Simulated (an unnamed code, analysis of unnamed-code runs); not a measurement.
# Vibrations at F_i in Ba2ZnF6 (I4/mmm)

Aim: the vibrational modes that F_i brings to Ba2ZnF6 (I4/mmm) at charge −1. Model: a cell of 54 host atoms with 1 F put in, relaxed beforehand.

Program: the unnamed code. Level of theory: plane-wave PAW DFT, PBEsol; finite-displacement force constants among the atoms nearest to a defect, the others at rest; PAW set soft_1. Results are calculated unless marked as measured.

## (1) Starting point

The cell holds 55 atoms: 12 Ba, 6 Zn and 37 F. Its edges and angles: a = 8.216 Å, b = 12.323 Å, c = 8.441 Å, α = 104.1°, β = 104.1°, γ = 90.0°. It derives from Ba2ZnF6 (space group I4/mmm). Nearest the centre at fractional (0.011, 0.674, 0.043): F55 at 0.90 Å, F18 at 2.00 Å, Ba20 at 2.11 Å, F24 at 2.49 Å, F51 at 2.56 Å, Zn48 at 2.76 Å, Zn21 at 2.76 Å, Ba37 at 2.84 Å. The cell carries charge −1.

The cell's shortest repeat is 8.2 Å. The defect is built on the structure that the defect-free cell relaxes to from random displacements, which lies below the symmetric one at these k-points.

## (2) Vibrational modes, charge −1

Forces under small displacements give the force constants. A mode that lives on the defect needs only the atoms around it, at up to six displacements each.

The 13 atoms nearest to the defect's starting centre are displaced in turn, the others stay at rest.

Input file phon.qm1/input.yaml:

```yaml
crystal:
  lattice:
    - [0.0, -8.21559587, 0.0]
    - [12.32339381, 0.0, 0.0]
    - [-2.05389897, 2.05389897, 7.92570126]
  atoms:
    - { symbol: Ba, position: [0.4303194756, 0.27613951619, 0.69530378647] }
    - { symbol: Ba, position: [0.08247216538, 0.05017995397, 0.31632522328] }
    - { symbol: Zn, position: [0.25005509816, 0.16333111917, -0.0039459798] }
    - { symbol: F, position: [0.28214435954, 0.20602807243, 0.23885126831] }
    - { symbol: F, position: [0.2223422603, 0.12565913695, 0.75405508209] }
    - { symbol: F, position: [0.30708865004, 0.00352494424, -0.00025627737] }
    - { symbol: F, position: [0.12984512424, 0.25222316354, 0.51168075962] }
    - { symbol: F, position: [0.38303636008, 0.07656258409, 0.49167986026] }
    - { symbol: F, position: [-0.01043931514, 0.14765599895, -0.05440951938] }
    - { symbol: Ba, position: [0.42185810585, 0.61822549195, 0.71267281349] }
    - { symbol: Ba, position: [0.07584597868, 0.37911444942, 0.29920080007] }
    - { symbol: Zn, position: [0.24596852357, 0.49714735474, 0.0019274865] }
    - { symbol: F, position: [0.33186604289, 0.53442765031, 0.24504133957] }
    - { symbol: F, position: [0.1553103323, 0.46272031439, 0.76129202352] }
    - { symbol: F, position: [0.21144460997, 0.3303133762, -0.00276780501] }
    - { symbol: F, position: [0.12514993608, 0.57724592958, 0.49615180524] }
    - { symbol: F, position: [0.37628495608, 0.41691331712, 0.51241088411] }
    - { symbol: F, position: [0.00878825918, 0.51310949329, 0.052995475] }
    - { symbol: Ba, position: [0.43040488266, 0.94734036593, 0.70565568931] }
    - { symbol: Ba, position: [0.0789431254, 0.71482713901, 0.30855823633] }
    - { symbol: Zn, position: [0.22410206075, 0.83170939672, 0.00160095479] }
    - { symbol: F, position: [0.29082619179, 0.86655007847, 0.24148849537] }
    - { symbol: F, position: [0.1811095367, 0.78687271397, 0.76221999045] }
    - { symbol: F, position: [0.30186937264, 0.65815968089, 0.00522265863] }
    - { symbol: F, position: [0.12871629726, 0.91486066885, 0.51217495546] }
    - { symbol: F, position: [0.37687837093, 0.74852843488, 0.50929401629] }
    - { symbol: F, position: [0.00627244045, 0.92937589223, 0.0043301753] }
    - { symbol: Ba, position: [0.92286227707, 0.28058125239, 0.69961604862] }
    - { symbol: Ba, position: [0.57595977217, 0.04143069417, 0.28452956829] }
    - { symbol: Zn, position: [0.75294409924, 0.16330797183, -0.00162053525] }
    - { symbol: F, position: [0.84416591901, 0.19613883075, 0.23868840897] }
    - { symbol: F, position: [0.66699959788, 0.12750088852, 0.75529229376] }
    - { symbol: F, position: [0.69698567681, 0.00183515092, -0.00739604502] }
    - { symbol: F, position: [0.62214159683, 0.24372686384, 0.48566975392] }
    - { symbol: F, position: [0.87249915642, 0.08262750202, 0.50432506756] }
    - { symbol: F, position: [0.51057437963, 0.2005515539, 0.03305714605] }
    - { symbol: Ba, position: [0.91600782109, 0.60915005189, 0.68503857642] }
    - { symbol: Ba, position: [0.5686444204, 0.38473328139, 0.30288816321] }
    - { symbol: Zn, position: [0.74860888902, 0.49664855113, 0.00372615924] }
    - { symbol: F, position: [0.77692748855, 0.53738092854, 0.2460233136] }
    - { symbol: F, position: [0.71592319644, 0.45180107365, 0.76064606111] }
    - { symbol: F, position: [0.78812620748, 0.33082795181, 0.00767286149] }
    - { symbol: F, position: [0.61642866995, 0.58347585708, 0.50867936299] }
    - { symbol: F, position: [0.86874414629, 0.40816612157, 0.48735560783] }
    - { symbol: F, position: [0.48859544969, 0.45879073292, -0.03178494002] }
    - { symbol: Ba, position: [0.91775578542, 0.94581619201, 0.69279278017] }
    - { symbol: Ba, position: [0.5675963923, 0.71385600404, 0.29227460461] }
    - { symbol: Zn, position: [0.77203380628, 0.82880244329, 0.0017755178] }
    - { symbol: F, position: [0.83004734401, 0.87266728026, 0.24209096482] }
    - { symbol: F, position: [0.69953205947, 0.79404573293, 0.76183590001] }
    - { symbol: F, position: [0.69093224162, 0.65531933759, -0.00454109107] }
    - { symbol: F, position: [0.62147026472, 0.9118614691, 0.48932943836] }
    - { symbol: F, position: [0.87004287971, 0.74600575406, 0.49315034952] }
    - { symbol: F, position: [0.50590397538, 0.83300529785, 0.01823884327] }
    - { symbol: F, position: [-0.00755404617, 0.73146258088, -0.00502713827] }
  host:
    repeats: [1, 1, 1]
    atoms:
      - { symbol: Ba, position: [0.42395473, 0.28272228, 0.69474323] }
      - { symbol: Ba, position: [0.07714702, 0.05167193, 0.30799799] }
      # ... 52 more atoms of the perfect host
total_charge: -1
basis:
  ecutwfc: 420
  xc_grid: 2
hamiltonian:
  xc: pbesol
  pseudopotentials: { kind: paw, paw: { folder: soft_1 }, xc_functional: pbe }
kpoints:
  mp_grid: { grid: [1, 1, 1] }
scf:
  occupations: { method: fermi_dirac, width: 0.01 }
  max_iter: 80
output: {}
checkpoint:
  read: "../qm1.relax_smeared.run"
  write: "../phon.qm1.run"
  compress: false
  write_wavefunctions: false
  write_every: 100000
phonons:
  supercell: [1, 1, 1]
  displaced_sites: [11, 17, 19, 20, 21, 23, 26, 36, 38, 47, 48, 50, 54]
```

On the command line:

```
> dft run input.yaml --threads 4 --pin off --max-ram 11304MiB --backend cpu --events-out ev --progress --plain --runs-dir out
```

Numbers of over 12 decimals in the logs are rounded to 6 here.

The program printed:

```text
[... repeated set-up lines and file paths are left out, and long positions are rounded to six places ...]
Engine: dft, aarch64-unknown-linux-gnu
Pseudopotentials: kind: paw
Pseudopotential: Ba, paw, valence charge 10, recommended cutoff 420 eV (normal), soft_1/Ba.paw
Pseudopotential: Zn, paw, valence charge 12, recommended cutoff 420 eV (normal), soft_1/Zn.paw
Pseudopotential: F, paw, valence charge 7, recommended cutoff 420 eV (normal), soft_1/F.paw
Functional definition: PBEsol
  exchange = pbesol_x
  correlation = pbesol_c
Crystal: 55 atoms, lattice volume = 802.430 Å³
Basis set: ecut = 420 eV, 15695 PW (Γ), exchange–correlation on 120×180×120 points (8 copies of the dense FFT grid, shifted against one another)
Bands: 281, of which v1, the nominal top of the filled ones, is band 226 counted from 1 (225 counted from 0)
Symmetry: 1 space group operations
k-points: 1
Non-local potential: Ba, projectors of the file, l = 0: 3, l = 1: 2, l = 2: 2, l = 3: 2
Non-local potential: Zn, projectors of the file, l = 0: 2, l = 1: 2, l = 2: 3, l = 3: 1
Non-local potential: F, projectors of the file, l = 0: 2, l = 1: 2, l = 2: 1
PAW form: soft (Blöchl's): semilocal exchange-correlation on the pseudo side does not see the compensation charge
PAW frozen core: Ba, regenerated for the run's functional, and the local potential with it (the file was generated under x = pbe(κ = 0.804, μ = 0.219515), c = pbe(β = 0.066725))
PAW frozen core: Zn, regenerated for the run's functional, and the local potential with it (the file was generated under x = pbe(κ = 0.804, μ = 0.219515), c = pbe(β = 0.066725))
PAW frozen core: F, regenerated for the run's functional, and the local potential with it (the file was generated under x = pbe(κ = 0.804, μ = 0.219515), c = pbe(β = 0.066725))
PAW one-centre angular grid: Ba, 194 points (default); XC on 64 Gauss nodes
PAW one-centre angular grid: Zn, 590 points (default); XC on 64 Gauss nodes
PAW one-centre angular grid: F, 110 points (default); XC on 64 Gauss nodes
Initial density: read from a saved state, or passed on in memory by an earlier SCF of this step, an earlier step, the calling program or the single point that the run made first
Initial wavefunctions: those read from a saved state, or passed on in memory by an earlier step or the calling program
Functional: x = pbesol(κ = 0.804, μ = 0.123457), c = pbesol(β = 0.046)
iter 1 solved again at ethr=1.00e-12 eV; its pass at ethr=3.10e-3 eV (dr2=3.80e-9 eV) is discarded
SCF iter   1: F=—  HF=-119727.770403 eV  |F-HF|=—  |Δ(HF+E_count)|=         —  Δρ=8.73e-7  dr2=3.79e-9  ethr=1.00e-12  ⟨swp⟩=2.0  Hψ=1010  notcnv=0
preconditioner: auto → Resta (q_TF=auto, 2.479 Å⁻¹)  ε∞=4.0  [insulator: Δε(μ)=5.101 eV  Ē_g=15.997 eV  σ=0.010 eV  W_gap=1.00  n_scr=202 (ndim 8)  ℏωp=27.9 eV  f_vac=0.007  D(μ)=0.00/eV (n_scr^D=0)  ε∞_Penn≈4.0]
SCF iter   2: F=—  HF=-119727.770403 eV  |F-HF|=—  |Δ(HF+E_count)|=   1.22e-9  Δρ=4.42e-7  dr2=1.28e-9  ethr=1.00e-12  ⟨swp⟩=2.0  Hψ=418  notcnv=0
SCF iter   3: F=—  HF=-119727.770403 eV  |F-HF|=—  |Δ(HF+E_count)|=  8.00e-10  Δρ=2.35e-7  dr2=4.54e-10  ethr=1.00e-12  ⟨swp⟩=1.0  Hψ=281  notcnv=0
SCF iter   4: F=-119727.770403 eV  HF=-119727.770403 eV  |F-HF|=5.82e-11  |Δ(HF+E_count)|=  3.78e-10  Δρ=6.99e-8  dr2=2.84e-11  ethr=1.00e-12  ⟨swp⟩=3.0  Hψ=969  notcnv=0
SCF 1 converged in 4 iterations: F = -119727.770403 eV  dr2 = 2.84e-11
[...]
SCF 2 converged in 9 iterations: F = -119727.770382 eV  dr2 = 5.45e-13
[...]
SCF 3 converged in 6 iterations: F = -119727.770387 eV  dr2 = 8.24e-13
[...]
SCF 4 converged in 9 iterations: F = -119727.770389 eV  dr2 = 1.10e-12
[...]
SCF 5 converged in 6 iterations: F = -119727.770391 eV  dr2 = 9.74e-13
[...]
SCF 6 converged in 8 iterations: F = -119727.770388 eV  dr2 = 2.23e-12
[...]
eigensolver tolerance schedule calibrated: the retry pair's looser diagonalisation under-reported the residual by θ = 0.78 (0.13/decade); [...]
[...]
eigensolver tolerance schedule calibrated: the retry pair's looser diagonalisation under-reported the residual by θ = 0.78 (0.13/decade); [...]
[...]
eigensolver tolerance schedule calibrated: the retry pair's looser diagonalisation under-reported the residual by θ = 0.75 (0.13/decade); [...]
[...]
SCF 75 converged in 6 iterations: F = -119727.770382 eV  dr2 = 8.31e-13
[...]
SCF 76 converged in 9 iterations: F = -119727.770390 eV  dr2 = 1.19e-12
[...]
SCF 77 converged in 6 iterations: F = -119727.770390 eV  dr2 = 8.86e-13
[...]
SCF 78 converged in 8 iterations: F = -119727.770387 eV  dr2 = 2.11e-12
[...]
SCF 79 converged in 6 iterations: F = -119727.770389 eV  dr2 = 8.80e-13
SCF converged after 4 iterations
Free energy (F): -119727.770403 eV
Harris-Foulkes:  -119727.770403 eV  (|F-HF|=5.82e-11)
Internal energy: -119727.770403 eV  (E = F + TS)
E sigma→0 (E₀):  -119727.770403 eV
Fermi energy:    8.149768 eV
--- Per-component energies (eV) ---
  E_band       = -844.078818
  E_kinetic    = 10122.903958
  E_local      = -37748.882152  (includes V_loc(G=0)·N_el)
  E_nonlocal   = 9353.173334
  E_hartree    = 14342.412459
  E_xc         = -5654.501646
  E_vxc        = -5498.431163  (∫ρ·V_xc dr)
  E_paw        = -79836.431080  (= ΣΔE_a)
  E_vpaw       = -5757.692031  (= ΣTr[D̂ρ^β])
  E_aug_tail   = 0.024320  (compensation charges beyond the density's cutoff)
  E_ewald      = -30314.641358
  E_core_change = 8.171764  (= ΣΔE_core)
  E_smearing   = -0.000000  (= −TS)
  E_closure    = -0.000000  (closes the sum)
  E_deformation_potential = -16.413291  (in the stress; not in F)
  Σ components = -119727.770403   (vs F -119727.770403, Δ=0.00e0)
--- Forces (eV/Å), atoms counted from 1 ---
  atom   1  Ba    -0.00068827    -0.00079679    -0.00013696
  atom   2  Ba     0.00001488     0.00032496    -0.00050349
  [... 9 atoms left out ...]
  atom  12  Zn    -0.00029392     0.00040378    -0.00038933
  [... 5 atoms left out ...]
  atom  18  F     -0.00014014    -0.00049811     0.00075640
  [... 1 atom left out ...]
  atom  20  Ba     0.00056446    -0.00055709    -0.00124352
  atom  21  Zn    -0.00071828    -0.00024336    -0.00105229
  [... 2 atoms left out ...]
  atom  24  F      0.00123294     0.00058306     0.00066202
  [... 12 atoms left out ...]
  atom  37  Ba    -0.00069006     0.00105441     0.00188964
  [... 1 atom left out ...]
  atom  39  Zn    -0.00002467     0.00034882     0.00013688
  [... 8 atoms left out ...]
  atom  48  Zn    -0.00046781    -0.00113113    -0.00084230
  [... 2 atoms left out ...]
  atom  51  F      0.00069573    -0.00021457     0.00067148
  [... 3 atoms left out ...]
  atom  55  F      0.00093548     0.00010960    -0.00035946
  max |Σ_I F_I| component: 2.36e-6 eV/Å
--- Band table (eV) ---
  k-point 0: bands = ["-18.4705", "-18.3360", "-18.3156", "-18.2402", [... 273 left out ...] "15.4852", "15.5114", "15.5687", "15.5903"]
--- Phonons: 78 displaced members + reference (amplitude 0.0025 Å, Σ member SCF iterations 570) ---
  symmetry images taken by strict's conditions (phonons.symmetry_images: auto; settled by no image being taken that strict refuses)
  force constants formed among 13 of 55 sites (Zn 11, F 17, Ba 19, Zn 20, F 21, F 23, F 26, Ba 36, Zn 38, Zn 47, F 48, F 50, F 54); the other 42 at rest. The modes move the named sites alone.
  the frequencies, the zero-point energy and the sums are of the block with the acoustic sum rule laid on its rows. Row sums over every site: 2.6e-4 eV/Å² at the most
  transpose residual: 1.6e-4 eV/Å²
  largest component of a force at the reference: 1.9e-3 eV/Å on a named site, 1.9e-3 eV/Å on a site at rest
  frequencies among the named sites at Γ of the cell (cm⁻¹): 60.27 88.18 91.95 96.50 101.73 105.52 113.15 116.17 118.27 122.09 129.53 142.20 150.27 156.51 163.34 165.47 169.53 176.22 179.29 181.48 188.60 196.27 201.54 218.86 221.85 227.80 240.99 250.68 259.48 [...]
  unstable modes among the named sites: 0
  frequencies as built, with no sum rule (cm⁻¹): 60.26 88.18 91.95 96.50 101.73 105.52 113.15 116.17 118.27 122.09 129.53 142.20 150.27 156.51 163.34 165.47 169.53 176.22 179.29 181.48 188.60 196.27 201.54 218.85 221.84 227.80 240.99 250.68 259.48 274.69 [...]
  zero-point energy: 0.504030 eV/cell   skipped modes (ω ≤ 0): 0
  not written: the harmonic force-constant file, the file of eigenvectors (these modes' are written with the force constants), the density of states and the dispersion, which are of every site
```

Run time: 5.6 min. Hardware: 4 threads of Arm Neoverse V2, shared host; peak memory 1.2 GiB.

Frequencies (cm⁻¹): 60, 88, 92, 96, 102, 106, 113, 116, 118, 122, 130, 142, 150, 157, 163, 165, 170, 176, 179, 181, 189, 196, 202, 219, 222, 228, 241, 251, 259, 275, 283, 288, 294, 338, 357, 367, 370, 459, 466.

The highest modes, neighbours within 0.3 cm⁻¹ together, with the atoms that hold the largest share of the mass-weighted motion:

```
mode (cm⁻¹)  modes  mostly on  share
        466      1  2 F atoms   0.72
        459      1  2 F atoms   0.71
        370      1  5 F atoms   0.91
        367      1  5 F atoms   0.95
        357      1  4 F atoms   0.91
        338      1  4 F atoms   0.86
        294      1  4 F atoms   0.76
        288      1  5 F atoms   0.86
        283      1       Zn12   0.69
        275      1       Zn39   0.80
        259      1  7 F atoms   0.84
        251      1  4 F atoms   0.90
```

Displacements in the mode at 466 cm⁻¹, the longest set to 1:

```
atom      x      y      z
 F22  -0.01  -0.02   1.00
 F49   0.02  -0.01   0.55
Zn21   0.00   0.00  -0.31
 F24  -0.17  -0.01   0.00
Zn48   0.00   0.00  -0.17
 F27   0.14   0.05   0.00
 F55  -0.12   0.03   0.00
 F51  -0.10   0.00   0.01
```

## (3) Results

- atoms displaced: 13
- highest modes: 466, 459, 370, 367 cm⁻¹
- highest mode lies on: 2 F atoms, share 0.72

**Reading.** The highest mode among the displaced atoms lies at 466 cm⁻¹, with a share of 0.72 on 2 F atoms. In the relaxed cell the nearest neighbours of F22 are Zn21 at 1.90 Å, Ba20 at 2.80 Å and F54 at 2.84 Å. The host's own highest mode isn't part of this session. A mode that lies inside the host's spectrum is discrete here only because the far atoms are held, so locality is settled only for modes far above it, such as stretches of hydrogen. Limits: harmonic modes at zero temperature, the far atoms held, one cell of 55 atoms sampled at the zone centre, and PBEsol's own bond lengths, which move frequencies by a few per cent.

[Logs are printed without paths, hosts, clocks, repeated set-up lines and the standing remarks that a program may print on its own settings, such as how far it seeks lower states.]

[Hosts, paths, dates, database ids (printed as entryN), source tags and the programs' standing remarks are cut or masked in the printed files.]

[For some hosts the program warned that the k-mesh of the response run may be too coarse for force constants and the static dielectric constant; such warnings are not shown here.]
